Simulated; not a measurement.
# SiC (P6_3mc): V_C (site 1), q = +2

Wanted: the geometry of V_C (site 1) at charge +2 in SiC (P6_3mc), and the states that it brings. We take a cell of 108 host atoms with 1 C taken out.

Method: plane-wave PAW DFT, r2SCAN and HSE06; relaxation and single points of a defect supercell at fixed charge in a uniform background.

**1. The structure**

The cell holds 107 atoms: 54 Si and 53 C. Cell: a = 9.236 Å, b = 9.236 Å, c = 15.108 Å, α = 90.0°, β = 90.0°, γ = 120.0°. It derives from SiC (space group P6_3mc). Nearest the centre at fractional (0.556, 0.444, 0.542): Si88 at 1.89 Å, Si100 at 1.89 Å, Si53 at 1.89 Å, Si51 at 1.89 Å, C47 at 3.08 Å, C94 at 3.08 Å, C106 at 3.08 Å, C11 at 3.08 Å. The cell carries charge +2.

Screening for the image-charge correction: ε∞ = (7.09, 7.09, 7.35), ε0 = (10.43, 10.43, 10.95), computed on the host (DFPT, PBEsol, on the r2SCAN cell), and a cell off the functional's own equilibrium shifts the ionic part.

The cell's shortest repeat is 9.2 Å.

**2. Geometry, r2SCAN**

Each atom starts 0.05 Å or so off its site in a random direction: a symmetric start keeps its symmetry, and would miss off-centre moves and Jahn–Teller distortions. Forces are taken at one point at (¼, ¼, ¼). The cell holds 2 electrons fewer than the neutral one, with a uniform background that keeps it neutral on the whole.

qp2.relax/input.yaml

```yaml
crystal:
  lattice:
    - [3.07866498, 0.0, 0.0]
    - [-1.53933249, 2.66620208, 0.0]
    - [0.0, 0.0, 15.1078644]
  atoms:
    - { symbol: Si, position: [0.333333, 0.666667, 0.832985] }
    - { symbol: Si, position: [0.666667, 0.333333, 0.332985] }
    - { symbol: Si, position: [0.666667, 0.333333, 0.666501] }
    - { symbol: Si, position: [0.333333, 0.666667, 0.166501] }
    - { symbol: Si, position: [0.0, 0.0, 0.499722] }
    - { symbol: Si, position: [0.0, 0.0, 0.999722] }
    - { symbol: C, position: [0.0, 0.0, 0.874367] }
    - { symbol: C, position: [0.0, 0.0, 0.374367] }
    - { symbol: C, position: [0.333333, 0.666667, 0.707997] }
    - { symbol: C, position: [0.666667, 0.333333, 0.207997] }
    - { symbol: C, position: [0.666667, 0.333333, 0.541528] }
    - { symbol: C, position: [0.333333, 0.666667, 0.041528] }
  supercell: [3, 3, 1]
  defects: [{ vacancy: 58 }]
total_charge: 2
basis:
  ecutwfc: 500
  xc_grid: 2
hamiltonian:
  xc: r2scan
  pseudopotentials: { kind: paw, paw: { folder: soft_1 } }
kpoints:
  mp_grid: { grid: [1, 1, 1], shift: [0.25, 0.25, 0.25] }
scf:
  occupations: { method: fixed }
  max_iter: 80
output:
  forces: true
  charged_corrections:
    epsilon: [7.09, 7.09, 7.35]
    static_epsilon: [10.43, 10.43, 10.95]
    defect_position: [0.555556, 0.444444, 0.541529]
relax:
  f_tol: 0.02
  max_steps: 60
  random_displacement: { amplitude: 0.05, seed: 7306 }
checkpoint:
  write: "../qp2.relax.run"
  compress: false
  write_wavefunctions: true
  write_every: 100000
```

The run is started by

```bash
dft run input.yaml --threads 8 --pin off --max-ram 18841MiB --backend cpu --events-out ev --progress --plain --runs-dir out
```

Numbers of over 12 decimals in the logs are rounded to 6 here.

Output:

```text
[... repeated set-up lines and file paths are left out, and long positions are rounded to six places ...]
Engine: dft, aarch64-unknown-linux-gnu
Pseudopotentials: kind: paw
Pseudopotential: Si, paw, valence charge 4, recommended cutoff 500 eV (meta_gga), soft_1/Si.paw
Pseudopotential: C, paw, valence charge 4, recommended cutoff 500 eV (meta_gga), soft_1/C.paw
Functional definition: r2SCAN
  parameter k0 = 0.174
  parameter k1 = 0.065
  parameter a1 = 4.9479
  exchange = r2scan_x(k0 = k0, k1 = k1, a1 = a1)
  correlation = r2scan_c
Crystal: 107 atoms, lattice volume = 1116.095 Å³
Basis set: ecut = 500 eV, 28399 PW (Γ), exchange–correlation on 144×144×240 points (8 copies of the dense FFT grid, shifted against one another)
Bands: 320, of which v1, the nominal top of the filled ones, is band 213 counted from 1 (212 counted from 0)
Symmetry: 1 space group operations
k-points: 1
Non-local potential: Si, projectors of the file, l = 0: 2, l = 1: 2, l = 2: 1
Non-local potential: C, projectors of the file, l = 0: 2, l = 1: 2, l = 2: 1
PAW form: soft (Blöchl's): semilocal exchange-correlation on the pseudo side does not see the compensation charge
PAW frozen core: Si, regenerated for the run's functional (the file was generated under x = pbe(κ = 0.804, μ = 0.219515), c = pbe(β = 0.066725))
PAW frozen core: C, regenerated for the run's functional (the file was generated under x = pbe(κ = 0.804, μ = 0.219515), c = pbe(β = 0.066725))
PAW one-centre angular grid: Si, 302 points (default); XC on 160 Gauss nodes
PAW one-centre angular grid: C, 302 points (default); XC on 219 of its mesh's 2255 points in the sphere
Initial density: superposition of atomic densities (chi_scale 0.1, normalization cell, long waves kept (reshape's long-wave potential 0.13 eV rms))
Initial wavefunctions: pseudopotential atomic-orbital guess
Functional: x = r2scan, c = r2scan; τ floored in thin density (d = 2e-4 eV/Å³)
SCF iter   1: F=—  HF=-47959.265364 eV  |F-HF|=—  |Δ(HF+E_count)|=         —  Δρ=1.34e-1  dr2=2.56e2  dr2_τ=2.75e1  ethr=3.10e-3  ⟨swp⟩=5.0  Hψ=1102  notcnv=0  defer=104
preconditioner: auto → Resta (q_TF=auto, 2.324 Å⁻¹)  ε∞=3.9  [insulator: Δε(μ)=3.273 eV  Ē_g=13.580 eV  n_scr=244 (ndim 8)  ℏωp=22.9 eV  f_vac=0.000  ε∞_Penn≈3.9]
SCF iter   2: F=—  HF=-47894.920582 eV  |F-HF|=—  |Δ(HF+E_count)|=    6.43e1  Δρ=4.86e-2  dr2=2.48e1  dr2_τ=2.97e0  ethr=3.10e-3  ⟨swp⟩=4.0  Hψ=671  notcnv=0  defer=104
SCF iter   3: F=—  HF=-47896.533435 eV  |F-HF|=—  |Δ(HF+E_count)|=    1.61e0  Δρ=1.88e-2  dr2=2.60e0  dr2_τ=8.40e-2  ethr=3.10e-3  ⟨swp⟩=3.0  Hψ=500  notcnv=0  defer=104
SCF iter   4: F=—  HF=-47897.070884 eV  |F-HF|=—  |Δ(HF+E_count)|=   5.37e-1  Δρ=1.77e-3  dr2=5.20e-2  dr2_τ=3.04e-3  ethr=6.10e-4  ⟨swp⟩=3.0  Hψ=436  notcnv=0  defer=105
SCF iter   5: F=—  HF=-47897.070640 eV  |F-HF|=—  |Δ(HF+E_count)|=   2.43e-4  Δρ=5.34e-4  dr2=6.32e-3  dr2_τ=2.00e-4  ethr=1.22e-5  ⟨swp⟩=3.0  Hψ=385  notcnv=0  defer=105
SCF iter   6: F=—  HF=-47897.070517 eV  |F-HF|=—  |Δ(HF+E_count)|=   1.24e-4  Δρ=1.57e-4  dr2=2.65e-4  dr2_τ=1.83e-5  ethr=1.48e-6  ⟨swp⟩=3.0  Hψ=495  notcnv=0  defer=105
SCF iter   7: F=—  HF=-47897.070608 eV  |F-HF|=—  |Δ(HF+E_count)|=   9.12e-5  Δρ=4.79e-5  dr2=4.31e-5  dr2_τ=2.52e-6  ethr=6.23e-8  ⟨swp⟩=2.0  Hψ=422  notcnv=0  defer=105
SCF iter   8: F=-47897.070607 eV  HF=-47897.070608 eV  |F-HF|=3.07e-7  |Δ(HF+E_count)|=   1.39e-7  Δρ=1.07e-5  dr2=1.43e-6  dr2_τ=1.33e-7  ethr=2.35e-9  ⟨swp⟩=4.0  Hψ=910  notcnv=0
SCF 1 converged in 8 iterations: F = -47897.070607 eV  dr2 = 1.43e-6
  greatest PAW one-centre occupation: 0.668 electrons in one spin orbital (limit 2), on the C atom at site 55 (counted from 0), in its partial waves of l = 0
relax step   1: F+E_penalty+E_count = -47897.07060741 eV  Δ(F+E_penalty+E_count) = +0.000e0 eV  max|allowed force component| = 2.279e0 eV/Å  Δτ_max = 0.0000 Å  (8 SCF iters, dr2 threshold 1.00e-5 eV, accepted)
[... the SCF cycles and remarks between the steps are left out from here to the last step ...]
relax step   2: F+E_penalty+E_count = -47900.08521429 eV  Δ(F+E_penalty+E_count) = -3.015e0 eV  max|allowed force component| = 1.366e0 eV/Å  Δτ_max = 0.1789 Å  (6 SCF iters, dr2 threshold 1.00e-4 eV, accepted)
relax step   3: F+E_penalty+E_count = -47901.11256406 eV  Δ(F+E_penalty+E_count) = -1.027e0 eV  max|allowed force component| = 1.213e-1 eV/Å  Δτ_max = 0.0683 Å  (6 SCF iters, dr2 threshold 1.00e-4 eV, accepted)
relax step   4: F+E_penalty+E_count = -47901.11018543 eV  Δ(F+E_penalty+E_count) = +2.379e-3 eV  max|allowed force component| = 1.351e-1 eV/Å  Δτ_max = 0.0203 Å  (5 SCF iters, dr2 threshold 9.20e-7 eV, rejected (line search))
SCF iter   1: F=—  HF=-47901.117806 eV  |F-HF|=—  |Δ(HF+E_count)|=         —  Δρ=4.42e-4  dr2=3.49e-3  dr2_τ=6.68e-4  ethr=9.47e-6  ⟨swp⟩=5.0  Hψ=612  notcnv=0  defer=105
SCF iter   2: F=—  HF=-47901.117873 eV  |F-HF|=—  |Δ(HF+E_count)|=   6.67e-5  Δρ=2.66e-4  dr2=7.39e-4  dr2_τ=6.71e-6  ethr=8.19e-7  ⟨swp⟩=3.0  Hψ=505  notcnv=0  defer=105
SCF iter   3: F=—  HF=-47901.117818 eV  |F-HF|=—  |Δ(HF+E_count)|=   5.55e-5  Δρ=5.83e-5  dr2=3.09e-5  dr2_τ=1.80e-6  ethr=1.74e-7  ⟨swp⟩=2.0  Hψ=381  notcnv=0  defer=104
SCF iter   4: F=—  HF=-47901.117388 eV  |F-HF|=—  |Δ(HF+E_count)|=   4.29e-4  Δρ=1.17e-5  dr2=1.67e-6  dr2_τ=1.44e-7  ethr=7.25e-9  ⟨swp⟩=2.0  Hψ=425  notcnv=0  defer=101
SCF iter   5: F=—  HF=-47901.117388 eV  |F-HF|=—  |Δ(HF+E_count)|=   4.05e-7  Δρ=3.21e-6  dr2=1.26e-7  dr2_τ=1.24e-8  ethr=3.92e-10  ⟨swp⟩=2.0  Hψ=434  notcnv=0  defer=101
SCF iter   6: F=-47901.117389 eV  HF=-47901.117389 eV  |F-HF|=1.05e-9  |Δ(HF+E_count)|=   4.46e-8  Δρ=7.45e-7  dr2=5.92e-9  dr2_τ=4.57e-10  ethr=2.35e-11  ⟨swp⟩=4.0  Hψ=910  notcnv=0
SCF 5 converged in 6 iterations: F = -47901.117389 eV  dr2 = 5.92e-9
relax step   5: F+E_penalty+E_count = -47901.11738851 eV  Δ(F+E_penalty+E_count) = -4.824e-3 eV  max|allowed force component| = 1.847e-2 eV/Å  Δτ_max = 0.0099 Å  (6 SCF iters, accepted)
NSCF: frozen V_eff on 1 k-points
the band table was solved once a step of the walk had ended and its energy, with any forces and stress, was formed, with the checks that follow a solve (1704 applications of the Hamiltonian). They found nothing against the state; [...]
iter 1 solved again at ethr=1.39e-12 eV; its pass at ethr=3.10e-3 eV (dr2=5.92e-9 eV) is discarded
SCF iter   1: F=—  HF=-47901.117389 eV  |F-HF|=—  |Δ(HF+E_count)|=         —  Δρ=7.46e-7  dr2=5.94e-9  dr2_τ=4.57e-10  ethr=1.39e-12  ⟨swp⟩=3.0  Hψ=1157  notcnv=0
SCF iter   2: F=-47901.117389 eV  HF=-47901.117389 eV  |F-HF|=1.18e-9  |Δ(HF+E_count)|=   1.62e-9  Δρ=4.16e-7  dr2=1.46e-9  dr2_τ=4.91e-11  ethr=1.39e-12  ⟨swp⟩=3.0  Hψ=640  notcnv=0
SCF 6 converged in 2 iterations: F = -47901.117389 eV  dr2 = 1.46e-9
NSCF: frozen V_eff on 1 k-points
the band table was solved once a step of the walk had ended and its energy, with any forces and stress, was formed, with the checks that follow a solve (1042 applications of the Hamiltonian). They found nothing against the state; [...]
SCF converged after 2 iterations
Free energy (F): -47901.117389 eV
Harris-Foulkes:  -47901.117389 eV  (|F-HF|=1.18e-9)
Internal energy: -47901.117389 eV  (E = F + TS)
E sigma→0 (E₀):  -47901.117389 eV
Fermi energy:    9.048664 eV
--- Per-component energies (eV) ---
  E_band       = 1314.274931
  E_kinetic    = 7078.356530
  E_local      = -5282.898894  (includes V_loc(G=0)·N_el)
  E_nonlocal   = 2350.103126
  E_hartree    = 1817.193756
  E_xc         = -5405.588183
  E_vxc        = -6262.169340  (∫ρ·V_xc dr)
  E_paw        = -33370.357579  (= ΣΔE_a)
  E_vpaw       = -494.492603  (= ΣTr[D̂ρ^β])
  E_aug_tail   = 0.000800  (compensation charges beyond the density's cutoff)
  E_vtau       = 290.987803  (kinetic-family band-sum trace: ∫τ·v_τ [+ j·A + Jᵃ·Aᵃ] dr)
  E_ewald      = -15082.486540
  E_core_change = -5.440403  (= ΣΔE_core)
  E_smearing   = -0.000000  (= −TS)
  E_closure    = -0.000000  (closes the sum)
  E_deformation_potential = 35.943400  (in the stress; not in F)
  Σ components = -47901.117389   (vs F -47901.117389, Δ=0.00e0)
--- Forces (eV/Å), atoms counted from 1 ---
  atom   1  Si     0.00241470    -0.00081486    -0.00436283
  atom   2  Si    -0.00184431    -0.00199194     0.00025941
  [... 8 atoms left out ...]
  atom  11  C     -0.00088382     0.00160463     0.00488292
  [... 11 atoms left out ...]
  atom  23  C      0.00165974    -0.00160749     0.00293046
  [... 23 atoms left out ...]
  atom  47  C     -0.00459292     0.00057318     0.00401234
  [... 3 atoms left out ...]
  atom  51  Si    -0.00074404     0.00358858     0.01785000
  [... 1 atom left out ...]
  atom  53  Si    -0.00342014     0.00357004    -0.00577925
  [... 16 atoms left out ...]
  atom  70  C     -0.00410125     0.00186524     0.00420028
  [... 17 atoms left out ...]
  atom  88  Si    -0.00213523     0.00249796    -0.00525187
  [... 5 atoms left out ...]
  atom  94  C      0.00181387     0.00172471     0.00189624
  [... 5 atoms left out ...]
  atom 100  Si     0.00247557    -0.01203979     0.00052198
  [... 5 atoms left out ...]
  atom 106  C      0.00270363     0.00181247     0.00308111
  [... 1 atom left out ...]
  max |Σ_I F_I| component: 6.65e-2 eV/Å
--- Charged-cell corrections in eV (Makov–Payne, q = +2.000 e, ε = [10.430, 10.430, 10.950]) ---
  F (periodic)     = -47901.117389  (uncorrected; the corrections below are reported, never added to it)
  E_corr1          = +0.666091  (monopole, q²α_M/2ε̄L, of the cell on which ε is isotropic)
  F Makov-Payne    = -47900.451298  (F + E_corr1; no measured alignment; for a localised charge, not one spread in a band: unchecked)
  no potential alignment in this run, which stands beside a crystal: run the host's input off dft write-host-input, and read the two finished runs by dft place-levels (neither reads a slab, a wire or a sheet, whose cell leaves a vacuum)
--- Band table (eV) ---
  k-point 0: bands = ["-6.5269", "-6.1823", "-6.0743", "-6.0031", [... 312 left out ...] "17.9621", "18.0174", "18.0322", "18.0580"]
--- Relaxed structure (5 steps of the walk, 4 accepted, 0 SCFs on fresh bases) ---
  F+E_penalty+E_count = -47901.11738851 eV   max|allowed force component| = 1.847e-2 eV/Å
  atoms:
    - { symbol: Si, position: [0.110883, 0.221921, 0.833608] }
    - { symbol: Si, position: [0.221295, 0.109881, 0.331824] }
    [... 8 atoms left out ...]
    - { symbol: C, position: [0.222806, 0.112146, 0.541716] }
    [... 11 atoms left out ...]
    - { symbol: C, position: [0.224194, 0.446626, 0.542130] }
    [... 23 atoms left out ...]
    - { symbol: C, position: [0.553710, 0.111920, 0.541987] }
    [... 3 atoms left out ...]
    - { symbol: Si, position: [0.555766, 0.444375, 0.676557] }
    [... 1 atom left out ...]
    - { symbol: Si, position: [0.318818, 0.326844, 0.496268] }
    [... 16 atoms left out ...]
    - { symbol: C, position: [0.553795, 0.776297, 0.542105] }
    [... 17 atoms left out ...]
    - { symbol: Si, position: [0.671783, 0.328623, 0.497038] }
    [... 5 atoms left out ...]
    - { symbol: C, position: [0.888501, 0.446724, 0.542005] }
    [... 5 atoms left out ...]
    - { symbol: Si, position: [0.673491, 0.681703, 0.496178] }
    [... 5 atoms left out ...]
    - { symbol: C, position: [0.888160, 0.777575, 0.541714] }
    [... 1 atom left out ...]
```

It took 76 s on 8 threads of Arm Neoverse V2, shared host; peak memory 3 GiB.

Relaxation path:

| step | energy less that of the first step (eV) | largest force component (eV/Å) |
| --- | --- | --- |
| 1 | 0.0000 | 2.2787 |
| 2 | -3.0146 | 1.3665 |
| 3 | -4.0420 | 0.1213 |
| 4 | -4.0396 | 0.1351 |
| 5 | -4.0468 | 0.0185 |

Relaxation step 4 was tried and not accepted.

The atoms that moved most (Å, from the sites as typed, ahead of the random displacement, the mean shift of all atoms taken out):

| atom | dx | dy | dz | length |
| --- | --- | --- | --- | --- |
| Si51 | 0.005 | -0.004 | 0.154 | 0.154 |
| Si100 | -0.004 | 0.117 | -0.052 | 0.128 |
| Si53 | -0.102 | -0.055 | -0.050 | 0.126 |
| Si88 | 0.072 | -0.041 | -0.039 | 0.091 |
| Si49 | 0.007 | -0.004 | 0.029 | 0.030 |
| Si37 | 0.005 | -0.003 | 0.028 | 0.029 |
| Si84 | 0.005 | -0.002 | 0.027 | 0.028 |
| Si61 | -0.021 | 0.006 | -0.016 | 0.027 |

The largest force component ends at 0.0185 eV/Å, within the tolerance of 0.02 eV/Å. The energy fell by 4.05 eV, counted from the randomly displaced start.

The atoms nearest to the centre after the run:

| atom | distance (Å) |
| --- | --- |
| Si88 | 1.974 |
| Si53 | 2.013 |
| Si100 | 2.018 |
| Si51 | 2.040 |
| C47 | 3.063 |
| C94 | 3.065 |
| C57 | 3.070 |
| C23 | 3.071 |
| C45 | 3.071 |
| C11 | 3.071 |
| C92 | 3.072 |
| C70 | 3.073 |
| C106 | 3.074 |
| C91 | 3.075 |
| C56 | 3.086 |
| C103 | 3.088 |

(Continued in part 2 of 2.)

[Logs are printed without paths, hosts, clocks, repeated set-up lines and the standing remarks that a program may print on its own settings, such as how far it seeks lower states.]

[Hosts, paths, dates, database ids (printed as entryN), source tags and the programs' standing remarks are cut or masked in the printed files.]

[A defect's name tells the site on which it was built; relaxed atoms can leave that site.]

[For some hosts the program warned that the k-mesh of the response run may be too coarse for force constants and the static dielectric constant; such warnings are not shown here.]
